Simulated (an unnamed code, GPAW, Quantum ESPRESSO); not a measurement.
# Bands by layer and vacuum level of monolayer Sc2CCl2, part 4 of 7

Aim: the bands that angle-resolved photoemission would see on monolayer Sc2CCl2, and the vacuum level.

unnamed code, Quantum ESPRESSO 7.5 and GPAW 26.7.0; DFT, LDA, plane-wave PAW, default files, scalar-relativistic (the session's first sound run).

So far, gap on the k-mesh (eV): step 2 (the crystal that the slab is cut from) 0.785.

## 5. The same cell in Quantum ESPRESSO

This step: DFT, LDA, plane waves, ultrasoft GBRV pseudopotentials, scalar-relativistic (Quantum ESPRESSO 7.5).

The main run's cell is run in Quantum ESPRESSO, with other potentials, to see which digits hang on the program.

Contents of scf.in:

```
&control
  calculation = 'scf'
  prefix = 'pes'
  outdir = './tmp'
  pseudo_dir = './pp'
  tprnfor = .true.
/
&system
  ibrav = 0
  nat = 5
  ntyp = 3
  ecutwfc = 40.0
  ecutrho = 200.0
  occupations = 'smearing'
  nbnd = 28
  smearing = 'fd'
  degauss = 0.00147
/
&electrons
  conv_thr = 5e-09
  mixing_beta = 0.3
  electron_maxstep = 120
  mixing_mode = 'local-TF'
/
ATOMIC_SPECIES
Cl 35.4500 cl_lda_v1.4.uspp.F.UPF
Sc 44.9559 sc_lda_v1.uspp.F.UPF
C 12.0110 c_lda_v1.2.uspp.F.UPF
CELL_PARAMETERS angstrom
 3.334859650 -0.000000000 -0.000000000
 -1.667429825 2.888073175 -0.000000000
 -0.000000000 -0.000000000 20.791038569
ATOMIC_POSITIONS crystal
Cl 0.333333333 0.666666667 0.636848720
Sc 0.666666667 0.333333333 0.558224659
C 0.000000000 0.000000000 0.500000000
Sc 0.333333333 0.666666667 0.441775341
Cl 0.666666667 0.333333333 0.363151280
K_POINTS automatic
12 12 1 0 0 0
```

On the command line:

```sh
> OMP_NUM_THREADS=1 mpirun -n 8 pw.x -nk 8 -in scf.in > scf.out
```

The program printed:

```text
Program PWSCF v.7.5 starts

     This program is part of the open-source Quantum ESPRESSO suite
     for quantum simulation of materials; please cite
         "P. Giannozzi et al., J. Phys.:Condens. Matter 21 395502 (2009);
         "P. Giannozzi et al., J. Phys.:Condens. Matter 29 465901 (2017);
         "P. Giannozzi et al., J. Chem. Phys. 152 154105 (2020);
          URL
     in publications or presentations arising from this work. More details at

     Parallel version (MPI & OpenMP), running on       8 processor cores
     Number of MPI processes:                 8
     Threads/MPI process:                     1

     MPI processes distributed on     1 nodes
     272915 MiB available memory on the printing compute node when the environment starts

     Current dimensions of program PWSCF are:
     Max number of different atomic species (ntypx) = 10
     Max number of k-points (npk) =  40000
     Max angular momentum in pseudopotentials (lmaxx) =  4
     Message from routine setup:
     using ibrav=0 with symmetry is DISCOURAGED, use correct ibrav instead

     K-points division:     npool     =       8
     Subspace diagonalization in iterative solution of the eigenvalue problem:
     a serial algorithm will be used

     G-vector sticks info
     --------------------
     sticks:   dense  smooth     PW     G-vecs:    dense   smooth      PW
     Sum         547     433    127                64467    46179    7665

     Using Slab Decomposition

     bravais-lattice index     =            0
     lattice parameter (alat)  =       6.3020  a.u.
     unit-cell volume          =    1351.3210 (a.u.)^3
     number of atoms/cell      =            5
     number of atomic types    =            3
     number of electrons       =        40.00
     number of Kohn-Sham states=           28
     kinetic-energy cutoff     =      40.0000  Ry
     charge density cutoff     =     200.0000  Ry
     scf convergence threshold =      5.0E-09
     mixing beta               =       0.3000
     number of iterations used =            8  local-TF  mixing
     Exchange-correlation= SLA  PZ   NOGX NOGC
                           (   1   1   0   0   0   0   0)

     celldm(1)=   6.301971  celldm(2)=   0.000000  celldm(3)=   0.000000
     celldm(4)=   0.000000  celldm(5)=   0.000000  celldm(6)=   0.000000

     crystal axes: (cart. coord. in units of alat)
               a(1) = (   1.000000  -0.000000  -0.000000 )
               a(2) = (  -0.500000   0.866025  -0.000000 )
               a(3) = (  -0.000000  -0.000000   6.234457 )

     reciprocal axes: (cart. coord. in units 2 pi/alat)
               b(1) = (  1.000000  0.577350  0.000000 )
               b(2) = (  0.000000  1.154701  0.000000 )
               b(3) = (  0.000000  0.000000  0.160399 )

     PseudoPot. # 1 for Cl read from file:
     ./pp/cl_lda_v1.4.uspp.F.UPF
     Pseudo is Ultrasoft + core correction, Zval =  7.0
     Generated by new atomic code, or converted to UPF format
     Using radial grid of  909 points,  6 beta functions with:
                l(1) =   0
                l(2) =   0
                l(3) =   1
                l(4) =   1
                l(5) =   2
                l(6) =   2
     Q(r) pseudized with  8 coefficients,  rinner =    1.300   1.300   1.300
                                                       1.300   1.300

     PseudoPot. # 2 for Sc read from file:
     ./pp/sc_lda_v1.uspp.F.UPF
     Pseudo is Ultrasoft + core correction, Zval = 11.0
     Generated by new atomic code, or converted to UPF format
     Using radial grid of  849 points,  6 beta functions with:
                l(1) =   0
                l(2) =   0
                l(3) =   1
                l(4) =   1
                l(5) =   2
                l(6) =   2
     Q(r) pseudized with  6 coefficients,  rinner =    1.200   1.200   1.200
                                                       1.200   1.200

     PseudoPot. # 3 for C  read from file:
     ./pp/c_lda_v1.2.uspp.F.UPF
     Pseudo is Ultrasoft + core correction, Zval =  4.0
     Generated by new atomic code, or converted to UPF format
     Using radial grid of  721 points,  4 beta functions with:
                l(1) =   0
                l(2) =   0
                l(3) =   1
                l(4) =   1
     Q(r) pseudized with  8 coefficients,  rinner =    1.100   1.100   1.100

     atomic species   valence    mass     pseudopotential
     Cl                7.00    35.45000     Cl( 1.00)
     Sc               11.00    44.95590     Sc( 1.00)
     C                 4.00    12.01100     C ( 1.00)

     12 Sym. Ops., with inversion, found

   Cartesian axes

     site n.     atom                  positions (alat units)
         1        Cl     tau(   1) = (  -0.0000000   0.5773503   3.9704059  )
         2        Sc     tau(   2) = (   0.5000000   0.2886751   3.4802275  )
         3        C      tau(   3) = (   0.0000000   0.0000000   3.1172284  )
         4        Sc     tau(   4) = (  -0.0000000   0.5773503   2.7542293  )
         5        Cl     tau(   5) = (   0.5000000   0.2886751   2.2640510  )

     number of k points=    19  Fermi-Dirac smearing, width (Ry)=  0.0015
                       cart. coord. in units 2pi/alat
        k(    1) = (   0.0000000   0.0000000   0.0000000), wk =   0.0138889
        k(    2) = (   0.0000000   0.0962250   0.0000000), wk =   0.0833333
        k(    3) = (   0.0000000   0.1924501   0.0000000), wk =   0.0833333
        k(    4) = (   0.0000000   0.2886751   0.0000000), wk =   0.0833333
        k(    5) = (   0.0000000   0.3849002   0.0000000), wk =   0.0833333
        k(    6) = (   0.0000000   0.4811252   0.0000000), wk =   0.0833333
        k(    7) = (   0.0000000  -0.5773503   0.0000000), wk =   0.0416667
        k(    8) = (   0.0833333   0.1443376   0.0000000), wk =   0.0833333
        k(    9) = (   0.0833333   0.2405626   0.0000000), wk =   0.1666667
        k(   10) = (   0.0833333   0.3367877   0.0000000), wk =   0.1666667
        k(   11) = (   0.0833333   0.4330127   0.0000000), wk =   0.1666667
        k(   12) = (   0.0833333   0.5292377   0.0000000), wk =   0.1666667
        k(   13) = (   0.1666667   0.2886751   0.0000000), wk =   0.0833333
        k(   14) = (   0.1666667   0.3849002   0.0000000), wk =   0.1666667
        k(   15) = (   0.1666667   0.4811252   0.0000000), wk =   0.1666667
        k(   16) = (   0.1666667   0.5773503   0.0000000), wk =   0.0833333
        k(   17) = (   0.2500000   0.4330127   0.0000000), wk =   0.0833333
        k(   18) = (   0.2500000   0.5292377   0.0000000), wk =   0.1666667
[...]
negative rho (up, down):  2.750E-02 0.000E+00

     total energy              =    -267.31572930 Ry
     estimated scf accuracy    <       0.00000235 Ry

     iteration # 15     ecut=    40.00 Ry     beta= 0.30
     Davidson diagonalization with overlap
     ethr =  5.87E-09,  avg # of iterations =  4.3

     negative rho (up, down):  2.758E-02 0.000E+00

     total energy              =    -267.31572909 Ry
     estimated scf accuracy    <       0.00000416 Ry

     iteration # 16     ecut=    40.00 Ry     beta= 0.30
     Davidson diagonalization with overlap
     ethr =  5.87E-09,  avg # of iterations =  4.0

     negative rho (up, down):  2.767E-02 0.000E+00

     total energy              =    -267.31573031 Ry
     estimated scf accuracy    <       0.00000060 Ry

     iteration # 17     ecut=    40.00 Ry     beta= 0.30
     Davidson diagonalization with overlap
     ethr =  1.50E-09,  avg # of iterations =  3.8

     negative rho (up, down):  2.760E-02 0.000E+00

     total energy              =    -267.31573017 Ry
     estimated scf accuracy    <       0.00000135 Ry

     iteration # 18     ecut=    40.00 Ry     beta= 0.30
     Davidson diagonalization with overlap
     ethr =  1.50E-09,  avg # of iterations =  3.8

     negative rho (up, down):  2.760E-02 0.000E+00

     total energy              =    -267.31573026 Ry
     estimated scf accuracy    <       0.00000016 Ry

     iteration # 19     ecut=    40.00 Ry     beta= 0.30
     Davidson diagonalization with overlap
     ethr =  4.07E-10,  avg # of iterations =  1.9

     negative rho (up, down):  2.761E-02 0.000E+00

     total energy              =    -267.31573024 Ry
     estimated scf accuracy    <       0.00000011 Ry

     iteration # 20     ecut=    40.00 Ry     beta= 0.30
     Davidson diagonalization with overlap
     ethr =  2.70E-10,  avg # of iterations =  4.0

     negative rho (up, down):  2.760E-02 0.000E+00

     End of self-consistent calculation

          k = 0.0000 0.0000 0.0000 (  5767 PWs)   bands (ev):

   -47.7057 -47.6411 -26.8841 -26.5344 -26.5085 -26.5085 -26.4573 -26.4573
   -15.7873 -15.7427  -8.9024  -4.9712  -3.9595  -2.6006  -2.6006  -2.3702
    -2.3702  -1.1689  -0.1148  -0.1148   2.3918   2.3918   2.5808   3.9528
     3.9528   3.9561   3.9561   4.0493

          k = 0.0000 0.0962 0.0000 (  5781 PWs)   bands (ev):

   -47.7022 -47.6395 -26.8753 -26.5670 -26.5165 -26.5002 -26.4779 -26.4592
   -15.7418 -15.7019  -8.8424  -4.8839  -4.0260  -2.7130  -2.6741  -2.6168
    -2.4166  -1.1146  -0.3850  -0.1881   2.2399   2.5238   2.6730   3.8452
     3.9010   3.9860   4.0483   4.3578

          k = 0.0000 0.1925 0.0000 (  5805 PWs)   bands (ev):

   -47.6924 -47.6354 -26.8522 -26.6362 -26.5375 -26.5371 -26.4919 -26.4657
   -15.6162 -15.5881  -8.6773  -4.6492  -4.1643  -3.3573  -3.1021  -2.6750
    -2.5430  -1.0721  -0.8713  -0.3245   1.8174   2.8592   2.9134   3.7729
     3.8844   4.0715   4.2920   4.9784

          k = 0.0000 0.2887 0.0000 (  5787 PWs)   bands (ev):

   -47.6785 -47.6303 -26.8276 -26.7226 -26.6029 -26.5633 -26.4947 -26.4763
   -15.4406 -15.4265  -8.4472  -4.3685  -4.2753  -4.1147  -3.7232  -2.7826
    -2.7116  -1.3073  -1.0329  -0.4118   1.3284   3.2216   3.3091   3.8495
     3.9772   4.2070   4.5867   5.5857

          k = 0.0000 0.3849 0.0000 (  5777 PWs)   bands (ev):

   -47.6635 -47.6262 -26.8381 -26.7924 -26.6402 -26.5882 -26.5041 -26.4880
   -15.2597 -15.2564  -8.2030  -4.8055  -4.6513  -4.1679  -3.9355  -2.9207
    -2.8659  -1.6214  -1.0286  -0.4319   0.9153   3.6363   3.7958   3.8613
     4.2949   4.4008   4.8327   5.9264

          k = 0.0000 0.4811 0.0000 (  5779 PWs)   bands (ev):

   -47.6512 -47.6246 -26.8881 -26.8253 -26.6338 -26.6058 -26.5186 -26.4971
[...]
4.5889   4.7038   4.9952   5.8488

          k = 0.0000-0.5774 0.0000 (  5768 PWs)   bands (ev):

[...]
4.8201   4.8217   5.0611   5.5936

          k = 0.0833 0.1443 0.0000 (  5819 PWs)   bands (ev):

[...]
3.8921   4.0268   4.1473   4.8120

          k = 0.0833 0.2406 0.0000 (  5791 PWs)   bands (ev):

[...]
4.0204   4.1436   4.3806   5.3899

          k = 0.0833 0.3368 0.0000 (  5787 PWs)   bands (ev):

[...]
4.1539   4.3991   4.6824   5.8313

          k = 0.0833 0.4330 0.0000 (  5773 PWs)   bands (ev):

[...]
4.4248   4.6459   4.9290   5.9414

          k = 0.0833 0.5292 0.0000 (  5773 PWs)   bands (ev):

[...]
4.7717   4.8479   5.0321   5.7902

          k = 0.1667 0.2887 0.0000 (  5791 PWs)   bands (ev):

[...]
4.2884   4.4490   4.4792   5.7629

          k = 0.1667 0.3849 0.0000 (  5763 PWs)   bands (ev):

[...]
4.4882   4.7702   4.8901   5.9235

          k = 0.1667 0.4811 0.0000 (  5751 PWs)   bands (ev):

[...]
4.5023   4.9590   5.1751   5.9524

          k = 0.1667 0.5774 0.0000 (  5748 PWs)   bands (ev):

[...]
4.7269   4.8118   5.2896   5.9250

          k = 0.2500 0.4330 0.0000 (  5758 PWs)   bands (ev):

[...]
-15.0760 -15.0749  -7.9274  -4.9195  -4.8834  -3.9021  -3.8427  -3.7897
    -3.7172  -1.7812  -1.2325  -0.9105   2.4313   2.5086   4.0624   4.3053
     4.5058   4.9714   5.4131   5.9904

          k = 0.2500 0.5292 0.0000 (  5745 PWs)   bands (ev):

   -47.6374 -47.6263 -26.8378 -26.8018 -26.7345 -26.6171 -26.5620 -26.5232
   -15.0073 -15.0054  -7.8166  -4.9831  -4.9424  -4.1206  -4.0848  -3.7720
    -3.7135  -1.8495  -1.4314  -0.8305   2.3638   3.1886   4.0260   4.1876
     4.4302   4.7912   5.7321   5.8508

          k = 0.3333 0.5774 0.0000 (  5682 PWs)   bands (ev):

   -47.6305 -47.6305 -26.7931 -26.7931 -26.7917 -26.6344 -26.5433 -26.5433
   -14.9809 -14.9809  -7.7778  -4.7497  -4.7439  -4.4771  -4.4771  -3.7062
    -3.7062  -1.7055  -1.7055  -0.7948   2.9159   3.3287   3.3287   4.3382
     4.5059   4.5059   5.7578   6.1403

     the Fermi energy is     0.2135 ev

!    total energy              =    -267.31573026 Ry
     estimated scf accuracy    <          2.7E-09 Ry
     smearing contrib. (-TS)   =      -0.00000000 Ry
     internal energy E=F+TS    =    -267.31573026 Ry

     The total energy is F=E-TS. E is the sum of the following terms:
     one-electron contribution =   -1794.51551277 Ry
     hartree contribution      =     900.08313249 Ry
     xc contribution           =     -49.03331616 Ry
     ewald contribution        =     676.14996618 Ry

     convergence has been achieved in  20 iterations

     negative rho (up, down):  2.760E-02 0.000E+00

     Forces acting on atoms (cartesian axes, Ry/au):

     atom    1 type  1   force =    -0.00000000   -0.00000000    0.00392762
     atom    2 type  2   force =    -0.00000000   -0.00000000    0.00404300
     atom    3 type  3   force =     0.00000000    0.00000000    0.00000000
     atom    4 type  2   force =     0.00000000    0.00000000   -0.00404300
     atom    5 type  1   force =     0.00000000   -0.00000000   -0.00392762

     Total force =     0.007971     Total SCF correction =     0.000180

     XML data file, charge density, pseudopotentials, collected wavefunctions

     Called by init_run:

     Called by electrons:

     Called by c_bands:

     Called by *egterg:

     Called by h_psi:

     General routines

     Parallel routines

=------------------------------------------------------------------------------=
   JOB DONE.
=------------------------------------------------------------------------------=
```

This step gave:

| Item | Value |
| --- | --- |
| free energy | -3637.0158 eV |
| Fermi energy | 0.2135 eV |
| gap on the k-mesh | 0.6633 eV |

## 6. Quantum ESPRESSO: planar potential

pp.x writes the bare plus Hartree potential and average.x takes its planar mean, whose flat part in the vacuum is the vacuum level.

Contents of pp.in:

```
&inputpp
  prefix = 'pes'
  outdir = './tmp'
  filplot = 'v.dat'
  plot_num = 11
/
```

Contents of average.in:

```
1
v.dat
1.0
400
3
3.779
```

On the command line:

```sh
> OMP_NUM_THREADS=1 pp.x -in pp.in > pp.out
> OMP_NUM_THREADS=1 average.x < average.in > average.out
```

The program printed:

```text
[banner, memory and clock lines left out]
Program POST-PROC v.7.5 starts

          URL

     ./tmp/pes.save/

     IMPORTANT: XC functional enforced from input :
     Exchange-correlation= PZ
                           (   1   1   0   0   0   0   0)
     Any further DFT definition will be discarded
     Please, verify this is what you really want

     G-vector sticks info

     Check: negative core charge=   -0.000002

     negative rho (up, down):  2.760E-02 0.000E+00

     Calling punch_plot, plot_num =  11
     Writing data to file  v.dat
     Message from routine chdens:
     namelist plot not found or invalid, exiting
```

This step gave:

* ionisation potential, upper face: 6.017 eV
* upper vacuum level less the lowest empty level (Kohn–Sham affinity): 5.354 eV
* ionisation potential, lower face: 6.017 eV

From the valence-band maximum. Table of planar mean, electrostatic potential by z:

z (Å), planar mean, electrostatic potential (eV) and a bar from the least value:
```
      0.0        6.0 ##############################
      0.5        6.0 ##############################
      1.0        6.0 ##############################
      1.5        6.0 ##############################
      2.0        6.0 ##############################
      2.5        6.0 ##############################
      3.0        6.0 ##############################
      3.5        6.0 ##############################
      4.0        6.0 ##############################
      4.5        6.0 ##############################
      5.0        6.0 ##############################
      5.5        6.0 ##############################
      6.0        5.8 ##############################
      6.5        4.7 ############################
      7.0       -1.1 ###################
      7.5      -13.5 
      8.0       -6.1 ###########
      8.5       -4.1 ##############
      9.0      -10.1 #####
      9.5       -8.4 ########
     10.0       -4.6 ##############
     10.5       -6.1 ###########
     11.0       -5.1 #############
     11.5      -10.4 #####
     12.0       -7.8 #########
     12.5       -2.9 ################
     13.0      -11.1 ####
     13.5       -9.5 ######
     14.0        2.5 #########################
     14.5        5.4 #############################
     15.0        5.9 ##############################
     15.5        6.0 ##############################
     16.0        6.0 ##############################
     16.5        6.0 ##############################
     17.0        6.0 ##############################
     17.5        6.0 ##############################
     18.0        6.0 ##############################
     18.5        6.0 ##############################
     19.0        6.0 ##############################
     19.5        6.0 ##############################
     20.0        6.0 ##############################
     20.5        6.0 ##############################
```

[end of part 4 of 7]

[Logs are printed without paths, hosts, clocks, repeated set-up lines and the standing remarks that a program may print on its own settings, such as how far it seeks lower states.]

[Hosts, paths, dates, database ids (printed as entryN), source tags and the programs' standing remarks are cut or masked in the printed files.]

[Maps of the electrostatic potential energy from the unnamed code leave out the sawtooth potential of an applied field or a dipole correction, so their vacuum need not be flat; work functions include it.]
